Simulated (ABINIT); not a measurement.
# Calculated records

```
! title: SiC (Moissanite 3C): the gap against temperature
! method: DFT PBE, scalar-relativistic, plane waves, PseudoDojo stringent norm-conserving pseudopotentials
! program: ABINIT 10.8.3
! settings of one run: cutoff 37 Ha, 8×8×8 k-mesh, nonlocal form spherical harmonics, fixed occupations, tolvrs 1.00e-10, 4×4×4 q-mesh
! notes: The program’s warnings: ASR/=0 not allowed with q/=0 => ASR reset to 0 locally 
. The base run prints -0.31 GPa, mostly the error of a finite basis; the relaxation, with a smoothed and higher cutoff, had brought the cell to rest. These are harmonic frequencies at zero temperature: anharmonic shifts and linewidths and thermal expansion are left out.
! space group after relaxation: F-43m
! volume per atom: 10.5 Å³
! highest optical zone-centre mode (no LO-TO term): 777 cm⁻¹
! highest mode moved by the LO-TO term: 942.8 cm⁻¹
! mean high-frequency dielectric constant: 7.10
! largest Born charge in size (third of the trace): 2.71 e
! mean static dielectric constant: 10.5
! q mesh: 4×4×4
! lowest mode on the q mesh (acoustic ones at the zone centre apart): 195.0 cm⁻¹
! zero-point energy per atom: 108.4 meV
! heat capacity at 300 K: 13.8 J/(mol atoms K)
! vibrational entropy at 300 K: 8.69 J/(mol atoms K)
! Kohn-Sham gap on the mesh: 1.37 eV
! zero-point shift of the gap: -131 meV
! shift of the gap at 300 K: -155 meV
! imaginary modes on the q mesh: none
CELL_PARAMETERS angstrom
0.00000 2.19003 2.19003
2.19003 0.00000 2.19003
2.19003 2.19003 0.00000
ATOMIC_POSITIONS crystal
Si 0.00000 0.00000 0.00000
C 0.25000 0.25000 0.25000
```

Wall times in the study that this comes from, which may hold more runs than are used here (ABINIT, PBE, SiC, 2 atoms), on shared hosts:

| run | k-mesh | cutoff | q-mesh | fine q-mesh | hardware | runs | wall time |
| --- | --- | --- | --- | --- | --- | --- | --- |
| single point | 8×8×8 | 37 Ha | – | – | 4 MPI ranks of Arm Neoverse V1 | 2 | 4 to 4.3 s each |
| relax cell and atoms | 8×8×8 | 46 Ha | – | – | 4 MPI ranks of Arm Neoverse V1 | 1 | 13 s |
| non-self-consistent bands | 8×8×8 | 37 Ha | – | – | 4 MPI ranks of Arm Neoverse V1 | 1 | 3.7 s |
| zone-centre linear response | 8×8×8 | 37 Ha | – | – | 4 MPI ranks of Arm Neoverse V1 | 1 | 78 s |
| phonons by linear response | 8×8×8 | 37 Ha | 4×4×4 | – | 4 MPI ranks of Arm Neoverse V1 | 1 | 15 min |
| phonon dispersion | 8×8×8 | 37 Ha | 4×4×4 | – | 1 thread of Arm Neoverse V1 | 1 | 0.78 s |
| phonon density of states | 8×8×8 | 37 Ha | 4×4×4 | – | 1 thread of Arm Neoverse V1 | 1 | 6.6 s |
| zone-centre analysis | 8×8×8 | 37 Ha | – | – | 1 thread of Arm Neoverse V1 | 1 | 0.51 s |
| non-self-consistent bands | 12×12×12 | 37 Ha | – | – | 4 MPI ranks of Arm Neoverse V1 | 1 | 11 s |
| band edges against temperature | 12×12×12 | 37 Ha | 4×4×4 | 4×4×4 | 4 MPI ranks of Arm Neoverse V1 | 1 | 4.3 s |
| band edges against temperature | 12×12×12 | 37 Ha | 4×4×4 | 6×6×6 | 4 MPI ranks of Arm Neoverse V1 | 1 | 11 s |
| band edges against temperature | 12×12×12 | 37 Ha | 4×4×4 | 12×12×12 | 4 MPI ranks of Arm Neoverse V1 | 2 | 29 s each |

Each time is that of one step. Some steps read the files of earlier runs, which need not all be listed here.

[Host names and launcher messages were left out of these logs when they were recorded.]

[Logs are printed without paths, hosts, clocks, repeated set-up lines and the standing remarks that a program may print on its own settings, such as how far it seeks lower states.]

[Hosts, paths, dates, database ids (printed as entryN), source tags and the programs' standing remarks are cut or masked in the printed files.]
